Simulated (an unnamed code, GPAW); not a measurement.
# From spin parameters to the magnetic ion

A 3d ion replaces Zn in ZnO, and the cell's charge is +0. A calculation (PBE+U, spin-orbit coupling in second variation, the unnamed code) gives:

```
S                    : 3/2
g                    : ⊥ 2.1089, ∥ 2.1065
D                    : +0.632 cm⁻¹ (+18.9 GHz)
moment in its sphere : 2.46 μB
```

**Question.** Which ion is it, and why?

The centre is Co²⁺ on a Zn site. The spin sits on Co, with 4 O at 1.98 to 2.00 Å round it. The site and the cell's charge make the ion 2+. High-spin ions of that charge with S = 3/2 are d7 and d3, Co and V; the sign of the g shift picks Co²⁺ high-spin d⁷. Low-spin ions are left aside. The shift is positive: in a shell more than half full the orbital moment adds to the spin.

Wall times in the study that this comes from, which may hold more runs than are used here, on shared hosts:

| program | run | level | formula | atoms | k-mesh | cutoff | hardware | runs | wall time |
| --- | --- | --- | --- | --- | --- | --- | --- | --- | --- |
| unnamed code | relaxation of atoms and fields at the nuclei | PBE+U, spin-polarised | Zn11CoO12 | 24 | 2×2×1 | 420 eV | 8 threads of Arm Neoverse V1 | 1 | 9 s |
| unnamed code | SCF, magnetic anisotropy and fields at the nuclei | PBE+U, spin-polarised | Zn11CoO12 | 24 | 3×3×2 | 350 eV to 1380 eV | 8 threads of Arm Neoverse V1 | 7 | 2 to 5 min each |
| unnamed code | relaxation of atoms and fields at the nuclei | PBE+U, spin-polarised | Zn5CoO6 | 12 | 2×2×2 | 420 eV | 8 threads of Arm Neoverse V1 | 1 | 4.9 s |
| unnamed code | SCF, magnetic anisotropy and fields at the nuclei | PBE+U, spin-polarised | Zn5CoO6 | 12 | 3×3×3 | 420 eV | 8 threads of Arm Neoverse V1 | 1 | 53 s |
| unnamed code | SCF, magnetic anisotropy and fields at the nuclei | PBE, spin-polarised | Zn11CoO12 | 24 | 3×3×2 | 420 eV | 8 threads of Arm Neoverse V1 | 1 | 2.1 min |
| unnamed code | SCF, magnetic anisotropy and fields at the nuclei | LDA, spin-polarised | Zn11CoO12 | 24 | 3×3×2 | 420 eV | 8 threads of Arm Neoverse V1 | 1 | 64 s |
| unnamed code | SCF, magnetic anisotropy and fields at the nuclei | r2SCAN, spin-polarised | Zn11CoO12 | 24 | 3×3×2 | 500 eV | 8 threads of Arm Neoverse V1 | 1 | 1.8 min |
| unnamed code | SCF, magnetic anisotropy and fields at the nuclei (altered settings) | PBE+U, spin-polarised | Zn11CoO12 | 24 | 3×3×2 | 200 eV to 420 eV | 8 threads of Arm Neoverse V1 | 2 | 100 s to 2.1 min each |
| unnamed code | SCF, magnetic anisotropy and fields at the nuclei | PBEsol+U, spin-polarised | Zn11CoO12 | 24 | 3×3×2 | 420 eV | 8 threads of Arm Neoverse V1 | 1 | 2.2 min |
| unnamed code | SCF and fields at the nuclei | HSE06, spin-polarised | Zn11CoO12 | 24 | 2×2×1 | 420 eV | 8 threads of Arm Neoverse V1 | 1 | 81 s |

[Logs are printed without paths, hosts, clocks, repeated set-up lines and the standing remarks that a program may print on its own settings, such as how far it seeks lower states.]

[Hosts, paths, dates, database ids (printed as entryN), source tags and the programs' standing remarks are cut or masked in the printed files.]
